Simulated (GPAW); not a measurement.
**A GW chain in GPAW: MgO (Fm-3m)**

Aim: the G0W0 gap of MgO (Fm-3m) on PBE, step by step.

Calculated with GPAW 26.7.0; PBE and many-body steps on it, plane waves.

**The experiments to reproduce.**

- Gap 7.83 eV: literature experimental gap; bulk crystal (quoted in “Electronic structure of alkaline earth and post-transition metal oxides”, 2009, arxiv:0908.1581).

- Gap 7.83 eV: direct gap at Gamma, low temperature; bulk crystal (literature value) (quoted in “The Band-Gap Studies of Short-Period CdO/MgO Superlattices”, 2021, pmc:8035356).

The raw output is cut from this account; settings, times and results stay.

## 1. The structure

Symmetry: Fm-3m, No. 225, cubic system. The conventional cell has a = 4.194 Å, b = 4.194 Å, c = 4.194 Å, α = 90.00°, β = 90.00°, γ = 90.00°. Nearest to Mg lie 6 O at 2.10 Å. Nearest to O lie 6 Mg at 2.10 Å. Farther neighbours, and contacts between anions beyond the nearest, are not listed.

The cell and positions are those that the Materials Project relaxed with its own functionals (PBE, PBE+U or r2SCAN), kept fixed.

## 2. Ground state

This step: GPAW 26.7.0; DFT, PBE, plane waves, PAW.

The ground-state density comes first.

run.py

```python
import json
import numpy as np
from gpaw.mpi import world
from ase import Atoms
from gpaw import GPAW, PW, FermiDirac

atoms = Atoms(['Mg', 'O'],
    cell=[[0.0000000000, 2.0970013927, 2.0970013927],
      [2.0970013927, 0.0000000000, 2.0970013927],
      [2.0970013927, 2.0970013927, 0.0000000000]],
    scaled_positions=[[0.0000000000, 0.0000000000, 0.0000000000],
      [0.5000000000, 0.5000000000, 0.5000000000]],
    pbc=(True, True, True))
calc = GPAW(mode=PW(600),
    xc='PBE',
    kpts={'size': (10, 10, 10), 'gamma': True},
    occupations=FermiDirac(0.001),
    nbands=-7,
    convergence={'density': 1e-6, 'bands': -3},
    maxiter=100,
    txt='gs.txt')
atoms.calc = calc
res = {'energy': atoms.get_potential_energy()}
kpts = calc.get_ibz_k_points()
res['kpts'] = kpts
res['eigenvalues'] = [calc.get_eigenvalues(kpt=k) for k in range(len(kpts))]
res['n_electrons'] = calc.get_number_of_electrons()
calc.write('gs.gpw')

if world.rank == 0:
    with open('result.json', 'w') as f:
        json.dump(res, f, default=lambda x: x.tolist())
```

Started as:

```bash
$ mpirun -n 4 gpaw python run.py
```

It took 4.5 s on 4 MPI ranks of Intel Xeon 6975P-C (Granite Rapids), shared host; peak memory 0.63 GiB.

Read from the output:

```yaml
total_energy: -12.11 eV
gap: 4.886 eV
k_of_the_valence_top: 0, 0, 0
k_of_the_conduction_bottom: 0, 0, 0
least_direct_gap: 4.886 eV
```

The gap is direct, at Γ.

## 3. Bands along the symmetry lines

Levels along a band path, at the cheap level, show where the edges lie and whether the meshes to come will hold them.

run.py

```python
import json
import numpy as np
from gpaw.mpi import world
from gpaw import GPAW

path = [[0.000000, 0.000000, 0.000000],
    [0.062500, 0.000000, 0.062500],
    [0.125000, 0.000000, 0.125000],
    [0.187500, 0.000000, 0.187500],
    [0.250000, 0.000000, 0.250000],
    [0.312500, 0.000000, 0.312500],
    [0.375000, 0.000000, 0.375000],
    [0.437500, 0.000000, 0.437500],
    [0.500000, 0.000000, 0.500000],
    [0.515625, 0.031250, 0.515625],
    [0.531250, 0.062500, 0.531250],
    [0.546875, 0.093750, 0.546875],
    [0.562500, 0.125000, 0.562500],
    [0.578125, 0.156250, 0.578125],
    [0.593750, 0.187500, 0.593750],
    [0.609375, 0.218750, 0.609375],
    [0.625000, 0.250000, 0.625000],
    [0.375000, 0.375000, 0.750000],
    [0.328125, 0.328125, 0.656250],
    [0.281250, 0.281250, 0.562500],
    [0.234375, 0.234375, 0.468750],
    [0.187500, 0.187500, 0.375000],
    [0.140625, 0.140625, 0.281250],
    [0.093750, 0.093750, 0.187500],
    [0.046875, 0.046875, 0.093750],
    [0.000000, 0.000000, 0.000000],
    [0.062500, 0.062500, 0.062500],
    [0.125000, 0.125000, 0.125000],
    [0.187500, 0.187500, 0.187500],
    [0.250000, 0.250000, 0.250000],
    [0.312500, 0.312500, 0.312500],
    [0.375000, 0.375000, 0.375000],
    [0.437500, 0.437500, 0.437500],
    [0.500000, 0.500000, 0.500000],
    [0.500000, 0.468750, 0.531250],
    [0.500000, 0.437500, 0.562500],
    [0.500000, 0.406250, 0.593750],
    [0.500000, 0.375000, 0.625000],
    [0.500000, 0.343750, 0.656250],
    [0.500000, 0.312500, 0.687500],
    [0.500000, 0.281250, 0.718750],
    [0.500000, 0.250000, 0.750000],
    [0.500000, 0.218750, 0.718750],
    [0.500000, 0.187500, 0.687500],
    [0.500000, 0.156250, 0.656250],
    [0.500000, 0.125000, 0.625000],
    [0.500000, 0.093750, 0.593750],
    [0.500000, 0.062500, 0.562500],
    [0.500000, 0.031250, 0.531250],
    [0.500000, 0.000000, 0.500000]]
calc = GPAW('gs.gpw').fixed_density(kpts=path,
    symmetry='off',
    nbands=18,
    convergence={'bands': 14},
    txt='bands.txt')
res = {}
kpts = calc.get_ibz_k_points()
res['kpts'] = kpts
res['eigenvalues'] = [calc.get_eigenvalues(kpt=k) for k in range(len(kpts))]
res['n_electrons'] = calc.get_number_of_electrons()

if world.rank == 0:
    with open('result.json', 'w') as f:
        json.dump(res, f, default=lambda x: x.tolist())
```

Started as:

```bash
$ mpirun -n 4 gpaw python run.py
```

It took 4 s on 4 MPI ranks; peak memory 0.64 GiB.

This step gave:

- gap: 4.886 eV
- k of the valence top: 0, 0, 0
- k of the conduction bottom: 0, 0, 0
- least direct gap: 4.886 eV

The gap is 4.886 eV, as in the run before at this level.

Electronic bands along the path, in eV, zero at the top of the highest filled band; v1 is the highest filled band, c1 the lowest empty one:

```csv
point,v4,v3,v2,v1,c1,c2,c3,c4
Γ,-17.29,0.00,0.00,0.00,4.89,15.90,15.90,15.90
halfway,-16.52,-2.65,-0.74,-0.74,8.24,11.22,15.70,17.64
X,-15.73,-4.12,-1.36,-1.36,9.16,10.18,13.25,19.21
halfway,-15.71,-3.96,-1.82,-1.31,9.56,10.69,13.09,18.83
U,-15.70,-3.52,-2.74,-1.16,10.18,11.99,12.67,18.35
jump to K,-15.70,-3.52,-2.74,-1.16,10.18,11.99,12.67,18.35
halfway,-16.44,-2.96,-1.19,-0.40,8.32,12.08,15.57,18.12
Γ,-17.29,0.00,0.00,0.00,4.89,15.90,15.90,15.90
halfway,-16.68,-2.68,-0.34,-0.34,7.24,12.68,16.79,16.79
L,-15.95,-4.66,-0.66,-0.66,8.00,12.79,16.48,16.48
halfway,-15.81,-4.04,-1.95,-1.00,9.78,12.35,13.70,17.10
W,-15.66,-2.98,-2.98,-1.79,11.76,11.76,12.40,15.73
halfway,-15.69,-3.81,-1.92,-1.58,10.06,11.07,12.90,17.56
X,-15.73,-4.12,-1.36,-1.36,9.16,10.18,13.25,19.21
```

## 4. Empty states on the mesh, 8×8×8 mesh, 106 bands

The sums over transitions need many empty states on a uniform mesh; this step solves for them.

run.py

```python
import json
import numpy as np
from gpaw.mpi import world
from gpaw import GPAW

calc = GPAW('gs.gpw').fixed_density(kpts={'size': (8, 8, 8), 'gamma': True},
    parallel={'domain': 1, 'band': 1},
    txt='nscf.txt')
calc.diagonalize_full_hamiltonian(nbands=106)
calc.write('full.gpw', mode='all')
res = {}
kpts = calc.get_ibz_k_points()
res['kpts'] = kpts
res['eigenvalues'] = [calc.get_eigenvalues(kpt=k) for k in range(len(kpts))]
res['n_electrons'] = calc.get_number_of_electrons()

if world.rank == 0:
    with open('result.json', 'w') as f:
        json.dump(res, f, default=lambda x: x.tolist())
```

Started as:

```bash
$ mpirun -n 4 gpaw python run.py
```

Run time: 5.1 s. Hardware: 4 MPI ranks; peak memory 0.79 GiB.

Numbers from this step:

| Property | Result |
| --- | --- |
| gap | 4.886 eV |
| k of the valence top | 0, 0, 0 |
| k of the conduction bottom | 0, 0, 0 |
| least direct gap | 4.886 eV |
| k points computed | 29 |
| lowest point of the top converged band, above the valence top | 158.5611 eV |

On this mesh the gap is 4.886 eV.

## 5. Screening and self-energy, 8×8×8 mesh, 96 bands, screening to 175 eV

Now the one-shot GW correction: screening in the RPA, then the self-energy of the levels asked for.

This step: G0W0 on PBE, plane waves, PAW.

run.py

```python
import json
import numpy as np
from gpaw.mpi import world
from gpaw.response.g0w0 import G0W0

gw = G0W0('full.gpw',
    filename='gw',
    kpts=[0],
    bands=(6, 10),
    ecut=175,
    nbands=96,
    integrate_gamma='WS',
    ppa=True)
gw.calculate()
res = {mode: {k: v for k, v in r.items() if k != 'sigma_eskwn'}
       for mode, r in gw.all_results.items()}

if world.rank == 0:
    with open('result.json', 'w') as f:
        json.dump(res, f, default=lambda x: x.tolist())
```

Started as:

```bash
$ mpirun -n 4 gpaw python run.py
```

It took 1.7 min on 4 MPI ranks; peak memory 1.4 GiB.

Read from the output:

| Item | Value |
| --- | --- |
| G0W0 gap on the mesh | 7.361 eV |
| least direct G0W0 gap on the computed points | 7.361 eV |
| Z at the valence top | 0.8005 |
| Z at the conduction bottom | 0.8529 |
| starting gap on the mesh | 4.886 eV |
| k of the valence top | 0, 0, 0 |
| k of the conduction bottom | 0, 0, 0 |

The gap on the mesh goes from 4.89 eV to 7.36 eV, a correction of +2.47 eV.

Limits: finite bands, cutoff and mesh. v1 is the top filled band, c1 the lowest empty one. The levels before and after the correction (eV, zero at the valence-band top of each column):

```
           conduction bottom  valence top
Kohn-Sham               4.89         0.00
     G0W0               7.36         0.00
```

```csv
,level,energy (eV)
Kohn-Sham,Γ v2-v1,0.000
Kohn-Sham,Γ c1,4.886
Kohn-Sham,Γ c2,15.902
G0W0,Γ v2-v1,0.000
G0W0,Γ c1,7.361
G0W0,Γ c2,18.412
```

## 6. Where the time went

Times are wall times on 4 MPI ranks of Intel Xeon 6975P-C (Granite Rapids), shared host, good to a factor of about two.

```
                          step     time  share  memory (GiB)
                  ground state    4.5 s    4 %          0.63
bands along the symmetry lines      4 s    4 %          0.64
      empty states on the mesh    5.1 s    4 %          0.79
     screening and self-energy  1.7 min   88 %           1.4
```

## 7. Results

```
PBE gap              : 4.89 eV, direct
G0W0 gap on the mesh : 7.36 eV
GW settings          : 8×8×8 mesh, 96 bands, screening to 175 eV, Godby-Needs plasmon pole
known limits         : short of the basis limit
```

**Reading.** G0W0 moves the gap on the mesh from 4.89 eV to 7.36 eV (+2.47 eV), with Z of 0.80 and 0.85 at the edges. The dearest step here is «screening and self-energy». Against experiment, by G0W0@PBE: the gap of 7.36 eV lies −0.47 eV from the measured 7.83 eV (kind not stated, quoted 2009); the direct gap of 7.36 eV lies −0.47 eV from the measured 7.83 eV (direct, quoted 2021). An exciton line or allowed optical edge lies below the quasiparticle gap by the binding energy; a forbidden edge can push the onset above it. The calculation has static nuclei and no excitons; a measured gap holds zero-point and thermal motion, which mostly lowers it. Against the values above the computed gap that would widen the miss. A likelier cause is the start: a gap of 4.89 eV screens too strongly, and one shot does not repair it. Bands and cutoff are finite, so the gap stands short of the basis limit, usually by up to a few tenths of an eV; the mesh is an error of its own.

[Long decimals in the printed logs are rounded to 6 places.]

[Logs are printed without paths, hosts, clocks, repeated set-up lines and the standing remarks that a program may print on its own settings, such as how far it seeks lower states.]

[Paths, hosts, dates, memory and timing lines, banners, echoed tables and standing remarks are left out of the program output; an unnamed-code launch command may be rebuilt from the run's recorded settings. Measured values are a selection of at most five: reports struck by readers or far from the other reports are left out. None is set beside runs whose start may be inverted or whose files or cutoffs have a known fault.]

[Runs of the session that timed out or met a known fault of the program may be left out.]

[Hosts, paths, dates, database ids (printed as entryN), source tags and the programs' standing remarks are cut or masked in the printed files.]

[Where the starting crystal was built by hand or by swapping elements, it need not be the compound's stable phase.]
